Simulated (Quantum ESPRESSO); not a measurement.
# Bands by layer and vacuum level of monolayer T-PbI2, part 4 of 6

Wanted: the bands by layer, the work function or ionisation potential, and valence spectra of monolayer T-PbI2.

Quantum ESPRESSO 7.5; DFT, PBEsol, plane waves, ultrasoft GBRV pseudopotentials, scalar-relativistic (the session's first sound run).

So far, gap on the k-mesh (eV): step 2 (the crystal that the slab is cut from) 2.12.

## Step 6: Bands by layer

The bands are solved at chosen points on the fixed potential, and their plane-wave coefficients give each state's share by layer.

bands.in

```
&control
  calculation = 'bands'
  prefix = 'pes'
  outdir = './tmp'
  pseudo_dir = './pp'
  verbosity = 'high'
/
&system
  ibrav = 0
  nat = 3
  ntyp = 2
  ecutwfc = 40.0
  ecutrho = 200.0
  occupations = 'smearing'
  nbnd = 23
  smearing = 'fd'
  degauss = 0.00147
/
&electrons
  conv_thr = 1.8e-08
  mixing_beta = 0.3
  electron_maxstep = 120
  mixing_mode = 'local-TF'
  diago_full_acc = .true.
/
ATOMIC_SPECIES
I 126.9045 i_pbesol_v1.uspp.F.UPF
Pb 207.2000 pb_pbesol_v1.uspp.F.UPF
CELL_PARAMETERS angstrom
 4.554999710 0.000000000 0.000000000
 -2.277499860 3.944743630 0.000000000
 0.000000000 0.000000000 18.697809220
ATOMIC_POSITIONS crystal
I 0.333333330 0.666666670 0.598584380
Pb 0.000000000 0.000000000 0.500000000
I 0.666666670 0.333333330 0.401415620
K_POINTS crystal
48
 0.33333333 0.33333333 0.00000000 1
 0.31666667 0.31666667 0.00000000 1
 0.30000000 0.30000000 0.00000000 1
 0.28333333 0.28333333 0.00000000 1
 0.26666667 0.26666667 0.00000000 1
 0.25000000 0.25000000 0.00000000 1
 ! [... 40 more points ...]
 0.36666667 0.26666667 0.00000000 1
 0.35000000 0.30000000 0.00000000 1
```

Started as:

```sh
$ OMP_NUM_THREADS=1 mpirun -n 4 pw.x -nk 4 -in bands.in > bands.out
```

The log of the run:

```text
[banner, memory and clock lines left out]
Program PWSCF v.7.5 starts

          URL

     Atomic positions and unit cell read from directory:
     ./tmp/pes.save/

     Message from routine setup:
     using ibrav=0 with symmetry is DISCOURAGED, use correct ibrav instead

     G-vector sticks info

     bravais-lattice index     =            0
     lattice parameter (alat)  =       8.6077  a.u.
     unit-cell volume          =    2267.2242 (a.u.)^3
     number of atoms/cell      =            3
     number of atomic types    =            2
     number of electrons       =        28.00
     number of Kohn-Sham states=           23
     kinetic-energy cutoff     =      40.0000  Ry
     charge density cutoff     =     200.0000  Ry
     Exchange-correlation= SLA  PW   PSX  PSC
                           (   1   4  10   8   0   0   0)

     celldm(1)=   8.607702  celldm(2)=   0.000000  celldm(3)=   0.000000
     celldm(4)=   0.000000  celldm(5)=   0.000000  celldm(6)=   0.000000

     crystal axes: (cart. coord. in units of alat)
               a(1) = (   1.000000   0.000000   0.000000 )
               a(2) = (  -0.500000   0.866025   0.000000 )
               a(3) = (   0.000000   0.000000   4.104898 )

     reciprocal axes: (cart. coord. in units 2 pi/alat)
               b(1) = (  1.000000  0.577351 -0.000000 )
               b(2) = (  0.000000  1.154701  0.000000 )
               b(3) = (  0.000000 -0.000000  0.243611 )

     PseudoPot. # 1 for I  read from file:
     ./pp/i_pbesol_v1.uspp.F.UPF
     Pseudo is Ultrasoft + core correction, Zval =  7.0
     Generated by new atomic code, or converted to UPF format
     Using radial grid of  893 points,  6 beta functions with:
                l(1) =   0
                l(2) =   0
                l(3) =   1
                l(4) =   1
                l(5) =   2
                l(6) =   2
     Q(r) pseudized with  8 coefficients,  rinner =    1.500   1.500   1.500
                                                       1.500   1.500

     PseudoPot. # 2 for Pb read from file:
     ./pp/pb_pbesol_v1.uspp.F.UPF
     Pseudo is Ultrasoft + core correction, Zval = 14.0
     Generated by new atomic code, or converted to UPF format
     Using radial grid of  899 points,  6 beta functions with:
                l(1) =   0
                l(2) =   0
                l(3) =   1
                l(4) =   1
                l(5) =   2
                l(6) =   2
     Q(r) pseudized with  6 coefficients,  rinner =    1.000   1.000   1.000
                                                       1.000   1.000

     atomic species   valence    mass     pseudopotential
     I                 7.00   126.90450     I ( 1.00)
     Pb               14.00   207.20000     Pb( 1.00)

     12 Sym. Ops., with inversion, found

                                    s                        frac. trans.

      isym =  1     identity

 cryst.   s( 1) = (     1          0          0      )
                  (     0          1          0      )
                  (     0          0          1      )

 cart.    s( 1) = (  1.0000000  0.0000000  0.0000000 )
                  (  0.0000000  1.0000000  0.0000000 )
                  (  0.0000000  0.0000000  1.0000000 )

      isym =  2     180 deg rotation - cart. axis [1,0,0]

 cryst.   s( 2) = (     1          0          0      )
                  (    -1         -1          0      )
                  (     0          0         -1      )

 cart.    s( 2) = (  1.0000000  0.0000000  0.0000000 )
                  (  0.0000000 -1.0000000  0.0000000 )
                  (  0.0000000  0.0000000 -1.0000000 )

      isym =  3     120 deg rotation - cryst. axis [0,0,1]

 cryst.   s( 3) = (     0          1          0      )
                  (    -1         -1          0      )
                  (     0          0          1      )

 cart.    s( 3) = ( -0.5000000 -0.8660258  0.0000000 )
                  (  0.8660250 -0.5000000  0.0000000 )
                  (  0.0000000  0.0000000  1.0000000 )

      isym =  4     120 deg rotation - cryst. axis [0,0,-1]

 cryst.   s( 4) = (    -1         -1          0      )
                  (     1          0          0      )
                  (     0          0          1      )

 cart.    s( 4) = ( -0.5000000  0.8660258  0.0000000 )
                  ( -0.8660250 -0.5000000  0.0000000 )
                  (  0.0000000  0.0000000  1.0000000 )

      isym =  5     180 deg rotation - cryst. axis [0,1,0]

 cryst.   s( 5) = (    -1         -1          0      )
[...]
cart.    s( 5) = ( -0.5000000 -0.8660258  0.0000000 )
[...]
isym =  6     180 deg rotation - cryst. axis [1,1,0]

 cryst.   s( 6) = (     0          1          0      )
[...]
cart.    s( 6) = ( -0.5000000  0.8660258  0.0000000 )
[...]
isym =  7     inversion

 cryst.   s( 7) = (    -1          0          0      )
[...]
cart.    s( 7) = ( -1.0000000 -0.0000000  0.0000000 )
[...]
isym =  8     inv. 180 deg rotation - cart. axis [1,0,0]

 cryst.   s( 8) = (    -1          0          0      )
[...]
cart.    s( 8) = ( -1.0000000 -0.0000000  0.0000000 )
[...]
isym =  9     inv. 120 deg rotation - cryst. axis [0,0,1]

 cryst.   s( 9) = (     0         -1          0      )
[...]
cart.    s( 9) = (  0.5000000  0.8660258  0.0000000 )
[...]
isym = 10     inv. 120 deg rotation - cryst. axis [0,0,-1]

 cryst.   s(10) = (     1          1          0      )
[...]
cart.    s(10) = (  0.5000000 -0.8660258  0.0000000 )
[...]
isym = 11     inv. 180 deg rotation - cryst. axis [0,1,0]

 cryst.   s(11) = (     1          1          0      )
                  (     0         -1          0      )
                  (     0          0          1      )

 cart.    s(11) = (  0.5000000  0.8660258  0.0000000 )
                  (  0.8660250 -0.5000000  0.0000000 )
                  (  0.0000000  0.0000000  1.0000000 )

      isym = 12     inv. 180 deg rotation - cryst. axis [1,1,0]

 cryst.   s(12) = (     0         -1          0      )
                  (    -1          0          0      )
                  (     0          0          1      )

 cart.    s(12) = (  0.5000000 -0.8660258  0.0000000 )
                  ( -0.8660250 -0.5000000  0.0000000 )
                  (  0.0000000  0.0000000  1.0000000 )

   Cartesian axes

     site n.     atom                  positions (alat units)
         1        I      tau(   1) = (  -0.0000000   0.5773500   2.4571278  )
[...]
cryst. coord.
[...]
k(   41) = (   0.4666667   0.0666667   0.0000000), wk =   0.0416667
        k(   42) = (   0.4500000   0.1000000   0.0000000), wk =   0.0416667
        k(   43) = (   0.4333333   0.1333333   0.0000000), wk =   0.0416667
        k(   44) = (   0.4166667   0.1666667   0.0000000), wk =   0.0416667
        k(   45) = (   0.4000000   0.2000000   0.0000000), wk =   0.0416667
        k(   46) = (   0.3833333   0.2333333   0.0000000), wk =   0.0416667
        k(   47) = (   0.3666667   0.2666667   0.0000000), wk =   0.0416667
        k(   48) = (   0.3500000   0.3000000   0.0000000), wk =   0.0416667

     Dense  grid:   108393 G-vectors     FFT dimensions: (  40,  40, 160)

     Smooth grid:    77489 G-vectors     FFT dimensions: (  36,  36, 144)

     Dynamical RAM for                 wfc:       3.40 MB

     Dynamical RAM for     wfc (w. buffer):       3.40 MB

     Dynamical RAM for           str. fact:       3.31 MB

     Dynamical RAM for           local pot:       0.00 MB

     Dynamical RAM for          nlocal pot:       7.98 MB

     Dynamical RAM for                qrad:       2.27 MB

     Dynamical RAM for          rho,v,vnew:      10.82 MB

     Dynamical RAM for           G-vectors:       6.79 MB

     Dynamical RAM for          h,s,v(r/c):       0.10 MB

     Dynamical RAM for          <psi|beta>:       0.02 MB

     Dynamical RAM for                 psi:       6.80 MB

     Dynamical RAM for                hpsi:       6.80 MB

     Dynamical RAM for                spsi:       6.80 MB

     Dynamical RAM for      wfcinit/wfcrot:       6.81 MB

     Dynamical RAM for           addusdens:      78.98 MB

     Check: negative core charge=   -0.000004

     The potential is recalculated from file :
     ./tmp/pes.save/charge-density

     negative rho (up, down):  1.740E-02 0.000E+00
     Starting wfcs are   17 randomized atomic wfcs +    6 random wfcs

     Band Structure Calculation
     Davidson diagonalization with overlap

     Computing kpt #:     1  of    12 on this pool

     Computing kpt #:     2  of    12 on this pool
     c_bands:  1 eigenvalues not converged

     Computing kpt #:     3  of    12 on this pool

     Computing kpt #:     4  of    12 on this pool

     Computing kpt #:     5  of    12 on this pool

     Computing kpt #:     6  of    12 on this pool

     Computing kpt #:     7  of    12 on this pool

     Computing kpt #:     8  of    12 on this pool
     c_bands:  1 eigenvalues not converged

     Computing kpt #:     9  of    12 on this pool

     Computing kpt #:    10  of    12 on this pool

     Computing kpt #:    11  of    12 on this pool

     Computing kpt #:    12  of    12 on this pool

     ethr =  6.43E-11,  avg # of iterations =110.5

     End of band structure calculation

          k = 0.3333 0.5774 0.0000 (  9618 PWs)   bands (ev):

   -18.4967 -18.4967 -18.4495 -18.4495 -18.4476 -13.8307 -13.8307  -9.9606
    -5.1917  -5.1917  -4.9250  -3.5882  -3.5882  -2.7759   1.3489   1.3489
     1.9530   4.4817   4.8449   4.8449   5.1532   5.8349   5.8349

          k = 0.3167 0.5485 0.0000 (  9647 PWs)   bands (ev):

   -18.4999 -18.4933 -18.4507 -18.4490 -18.4469 -13.8499 -13.8157  -9.9573
    -5.1986  -5.1973  -4.8924  -3.6236  -3.5541  -2.7758   1.3175   1.3737
     1.9398   4.4324   4.7100   4.9510   5.1548   5.8141   5.9069

          k = 0.3000 0.5196 0.0000 (  9647 PWs)   bands (ev):

   -18.5026 -18.4901 -18.4518 -18.4495 -18.4456 -13.8755 -13.8039  -9.9467
    -5.2281  -5.1842  -4.8151  -3.6636  -3.5180  -2.7738   1.2769   1.3952
     1.9042   4.3528   4.5445   4.9631   5.1484   5.8058   5.8234

          k = 0.2833 0.4907 0.0000 (  9663 PWs)   bands (ev):

   -18.5047 -18.4871 -18.4528 -18.4501 -18.4444 -13.9074 -13.7959  -9.9277
    -5.2531  -5.1547  -4.7184  -3.7036  -3.4830  -2.7686   1.2315   1.4085
     1.8530   4.2785   4.3699   4.8910   5.1095   5.6403   5.7932

          k = 0.2667 0.4619 0.0000 (  9659 PWs)   bands (ev):

   -18.5061 -18.4843 -18.4537 -18.4508 -18.4434 -13.9455 -13.7922  -9.9000
    -5.2619  -5.1117  -4.6129  -3.7381  -3.4519  -2.7601   1.1847   1.4095
     1.7928   4.2010   4.2179   4.7779   5.0192   5.4682   5.8000

          k = 0.2500 0.4330 0.0000 (  9647 PWs)   bands (ev):

   -18.5068 -18.4818 -18.4545 -18.4515 -18.4429 -13.9894 -13.7931  -9.8636
    -5.2498  -5.0584  -4.5035  -3.7613  -3.4267  -2.7490   1.1382   1.3951
     1.7293   4.0464   4.1726   4.6474   4.8827   5.3206   5.8347

          k = 0.2333 0.4041 0.0000 (  9649 PWs)   bands (ev):

   -18.5067 -18.4796 -18.4551 -18.4522 -18.4428 -14.0381 -13.7986  -9.8194
    -5.2146  -4.9981  -4.3932  -3.7685  -3.4089  -2.7361   1.0917   1.3633
     1.6673   3.9115   4.1389   4.5143   4.7195   5.1996   5.8720

          k = 0.2167 0.3753 0.0000 (  9683 PWs)   bands (ev):

   -18.5059 -18.4777 -18.4556 -18.4529 -18.4430 -14.0906 -13.8086  -9.7684
    -5.1555  -4.9332  -4.2842  -3.7565  -3.3989  -2.7219   1.0433   1.3139
     1.6103   3.7996   4.1013   4.4001   4.5469   5.0996   5.7926

          k = 0.2000 0.3464 0.0000 (  9691 PWs)   bands (ev):

[...]
1.5600   3.7119   4.0291   4.3397   4.3771   5.0096   5.6718

          k = 0.1833 0.3175 0.0000 (  9673 PWs)   bands (ev):

[...]
1.5144   3.6475   3.9148   4.2209   4.3416   4.9181   5.5846

          k = 0.1667 0.2887 0.0000 (  9679 PWs)   bands (ev):

[...]
1.4679   3.6009   3.7832   4.0914   4.3784   4.8194   5.5201

          k = 0.1500 0.2598 0.0000 (  9701 PWs)   bands (ev):

[...]
1.4124   3.5605   3.6503   4.0073   4.4237   4.7199   5.3860

          k = 0.1333 0.2309 0.0000 (  9693 PWs)   bands (ev):

[...]
1.3411   3.5135   3.5224   3.9867   4.4371   4.6495   5.2772

          k = 0.1167 0.2021 0.0000 (  9715 PWs)   bands (ev):

[...]
1.2523   3.4025   3.4598   4.0318   4.3709   4.6460   5.2033

          k = 0.1000 0.1732 0.0000 (  9713 PWs)   bands (ev):

[...]
1.1520   3.2915   3.4085   4.1311   4.2594   4.6637   5.1681

          k = 0.0833 0.1443 0.0000 (  9713 PWs)   bands (ev):

[...]
1.0518   3.1901   3.3653   4.1362   4.2725   4.6620   5.1682

[...]
k = 0.4667 0.3464 0.0000 (  9704 PWs)   bands (ev):

[...]
1.6914   3.0297   5.0526   5.0675   5.2571   5.4722   6.0186

          k = 0.4500 0.3753 0.0000 (  9692 PWs)   bands (ev):

[...]
1.7022   3.1245   5.0691   5.0791   5.3389   5.4508   5.9662

          k = 0.4333 0.4041 0.0000 (  9696 PWs)   bands (ev):

[...]
1.7195   3.2577   5.0798   5.0890   5.3924   5.4426   5.8686

          k = 0.4167 0.4330 0.0000 (  9662 PWs)   bands (ev):

[...]
1.7466   3.4292   5.0627   5.1094   5.2923   5.5554   5.8380

          k = 0.4000 0.4619 0.0000 (  9658 PWs)   bands (ev):

   -18.5101 -18.4818 -18.4565 -18.4461 -18.4444 -13.9052 -13.8031  -9.9286
    -5.4226  -4.9640  -4.6618  -3.6225  -3.5266  -2.8426   1.2356   1.3139
     1.7877   3.6374   5.0208   5.1233   5.1841   5.6652   5.8599

          k = 0.3833 0.4907 0.0000 (  9642 PWs)   bands (ev):

   -18.5069 -18.4855 -18.4548 -18.4465 -18.4456 -13.8862 -13.8043  -9.9403
    -5.3593  -5.0509  -4.7415  -3.6380  -3.5308  -2.8050   1.3045   1.3181
     1.8422   3.8778   4.9528   5.0729   5.1515   5.7563   5.9080

          k = 0.3667 0.5196 0.0000 (  9642 PWs)   bands (ev):

   -18.5035 -18.4893 -18.4529 -18.4469 -18.4469 -13.8668 -13.8087  -9.9505
    -5.2922  -5.1187  -4.8240  -3.6347  -3.5416  -2.7849   1.3094   1.3582
     1.8984   4.1381   4.8690   5.0012   5.1564   5.8067   5.9447

          k = 0.3500 0.5485 0.0000 (  9660 PWs)   bands (ev):

   -18.5001 -18.4931 -18.4511 -18.4482 -18.4473 -13.8480 -13.8172  -9.9578
    -5.2295  -5.1657  -4.8940  -3.6165  -3.5605  -2.7772   1.3257   1.3651
     1.9388   4.3792   4.8020   4.9357   5.1555   5.8183   5.8983

     XML data file, pseudopotentials, collected wavefunctions

                                        0.00s GPU  (    1332 calls)
```

Elapsed: 2.7 min, on 4 MPI ranks of Arm Neoverse N1, shared host; 11 min of CPU time.

A(k,E), total over k along the path and E. Zero: valence-band maximum.

Ten even steps from '0' (0.0 eV⁻¹) to '9' (7.8 eV⁻¹), each cell a mean:
```
222210000000000000012222222222
344344322100000023332211223443
000012343334543420011111121000
000000001220001222110000000000
000000000002220000000000000000
000000000000000000000000000000
000000000000000000000000000000
000000000000000000000000000000
000000000000000000000000000000
222221222222222222221000012222
222222334457975433334566543322
212223322564335664210000001112
001221133100000121244444432000
333234410000000001210000012343
332210000000000000012222222223
000000000000000000000000000000
000000000000000000000000000000
000000000000000000000000000000
000000000000000000000000000000
000000000000000000000000000000
000000000000000000000000000000
000000000122222100000000000000
```
Columns: k along the path (Å⁻¹) from 0 to 2.18; rows upwards: E (eV) from -6.61 to 4.70.

A(k,E), top over k along the path and E. Zero: valence-band maximum.

Ten even steps from '_' (0.00 eV⁻¹) to '@' (2.83 eV⁻¹), each cell a mean:
```
..........______________________________....................
::::::::::::......______________..::::................::::::
__________....::..................______....____....________
__________________....________........______________________
______________________......________________________________
____________________________________________________________
____________________________________________________________
____________________________________________________________
____________________________________________________________
::::::::::....::::....::..::::::::::::::..________..::::::::
::::::::::::--======++##@@##++==--------==++****++==----::::
....::::::----::::++++--::--++++++==::..____________........
____..::......::--..__________..::..::------------::..______
----::::::----____________________....____________..::------
::::......______________________________..................::
____________________________________________________________
____________________________________________________________
____________________________________________________________
____________________________________________________________
____________________________________________________________
____________________________________________________________
____________________________________________________________
```
Columns: k along the path (Å⁻¹) from 0 to 2.18; rows upwards: E (eV) from -6.61 to 4.70.

A(k,E), middle over k along the path and E. Zero: valence-band maximum.

Values in eV⁻¹, 12 rows by 16 columns, each cell a mean:
```
0.79 0.74 0.50 0.35 0.26 0.05 0.03 0.04 0.12 0.53 0.67 0.66 0.65 0.64 0.76 0.77
0.06 0.16 0.37 0.56 0.69 0.82 0.98 0.85 0.83 0.37 0.26 0.22 0.18 0.22 0.12 0.06
0.01 0.01 0.01 0.01 0.02 0.09 0.13 0.11 0.05 0.02 0.01 0.01 0.01 0.01 0.01 0.01
0.00 0.00 0.00 0.01 0.01 0.01 0.01 0.01 0.01 0.01 0.00 0.00 0.00 0.00 0.00 0.00
0.02 0.02 0.04 0.08 0.11 0.04 0.01 0.02 0.07 0.04 0.01 0.01 0.01 0.01 0.01 0.02
0.22 0.21 0.17 0.15 0.15 0.24 0.42 0.32 0.17 0.20 0.24 0.25 0.25 0.22 0.21 0.21
0.07 0.11 0.13 0.16 0.31 0.29 0.14 0.22 0.34 0.26 0.25 0.29 0.30 0.20 0.08 0.07
0.45 0.40 0.36 0.28 0.04 0.01 0.00 0.01 0.02 0.16 0.16 0.13 0.06 0.18 0.43 0.44
0.02 0.01 0.01 0.01 0.00 0.00 0.00 0.00 0.00 0.00 0.01 0.07 0.15 0.13 0.03 0.02
0.00 0.00 0.00 0.00 0.00 0.00 0.00 0.00 0.00 0.00 0.00 0.00 0.00 0.00 0.00 0.00
0.00 0.00 0.00 0.00 0.00 0.01 0.01 0.01 0.00 0.00 0.00 0.00 0.00 0.00 0.00 0.00
0.00 0.00 0.00 0.02 0.10 0.39 0.44 0.46 0.20 0.05 0.00 0.00 0.00 0.00 0.00 0.00
```
Columns: k along the path (Å⁻¹) from 0 to 2.18; rows upwards: E (eV) from -6.61 to 4.70.

Peaks of A(k,E) at the labelled points: for each region the eleven nearest the zero at most, each over 6 % of that point's highest, and the highest may be left out; weight and spread sum the levels within three half widths or 0.3 eV, so near peaks share levels. Peaks of the spectral function, the first 40 of 62 rows:

| point | weight on | E (eV) | A (1/eV) | weight near the peak | rms spread of levels (eV) |
| --- | --- | --- | --- | --- | --- |
| K | total | -2.53 | 12.91 | 3 | 0.126 |
| K | total | -2.27 | 6.614 | 3 | 0.126 |
| K | total | -0.93 | 12.56 | 2 | 0 |
| K | total | -0.11 | 6.423 | 1 | 0 |
| K | total | 4.01 | 12.71 | 2 | 0 |
| K | total | 4.61 | 6.307 | 1 | 0 |
| K | top | -2.53 | 3.513 | 0.896 | 0.13 |
| K | top | -2.27 | 2.309 | 0.896 | 0.13 |
| K | top | -0.93 | 4.356 | 0.694 | 0 |
| K | top | -0.11 | 2.406 | 0.375 | 0 |
| K | top | 4.01 | 2.538 | 0.399 | 0 |
| K | top | 4.61 | 1.645 | 0.262 | 0 |
| K | middle | -2.53 | 2.627 | 0.45 | 0.074 |
| K | middle | -2.27 | 0.327 | 0.45 | 0.074 |
| K | middle | -0.93 | 0.943 | 0.15 | 0 |
| K | middle | -0.11 | 0.798 | 0.124 | 0 |
| K | middle | 4.01 | 4.961 | 0.783 | 0 |
| K | middle | 4.61 | 0.578 | 0.087 | 0 |
| Γ | total | -6.57 | 6.166 | 1 | 0 |
| Γ | total | -1.07 | 7.068 | 3 | 0.11 |
| Γ | total | -0.83 | 13.48 | 5 | 0.185 |
| Γ | total | -0.57 | 13.39 | 5 | 0.174 |
| Γ | total | -0.39 | 7.096 | 3 | 0.094 |
| Γ | total | 2.45 | 6.369 | 1 | 0 |
| Γ | total | 3.47 | 12.76 | 2 | 0 |
| Γ | top | -6.57 | 0.805 | 0.13 | 0 |
| Γ | top | -1.07 | 2.196 | 1.013 | 0.107 |
| Γ | top | -0.83 | 4.763 | 1.791 | 0.181 |
| Γ | top | -0.57 | 5.128 | 1.73 | 0.163 |
| Γ | top | -0.39 | 1.879 | 1.023 | 0.085 |
| Γ | top | 2.45 | 1.45 | 0.228 | 0 |
| Γ | top | 3.47 | 1.692 | 0.265 | 0 |
| Γ | middle | -6.57 | 3.011 | 0.489 | 0 |
| Γ | middle | -1.07 | 0.606 | 0.248 | 0.111 |
| Γ | middle | -0.83 | 1.08 | 0.327 | 0.174 |
| Γ | middle | -0.57 | 0.616 | 0.435 | 0.205 |
| Γ | middle | -0.37 | 1.245 | 0.273 | 0.09 |
| Γ | middle | 2.45 | 0.756 | 0.117 | 0 |
| Γ | middle | 3.47 | 5.727 | 0.899 | 0 |
| M | total | -2.95 | 6.389 | 1 | 0 |

(Part 4 of 6 ends here.)

[Logs are printed without paths, hosts, clocks, repeated set-up lines and the standing remarks that a program may print on its own settings, such as how far it seeks lower states.]

[Hosts, paths, dates, database ids (printed as entryN), source tags and the programs' standing remarks are cut or masked in the printed files.]

[Maps of the electrostatic potential energy from the unnamed code leave out the sawtooth potential of an applied field or a dipole correction, so their vacuum need not be flat; work functions include it.]
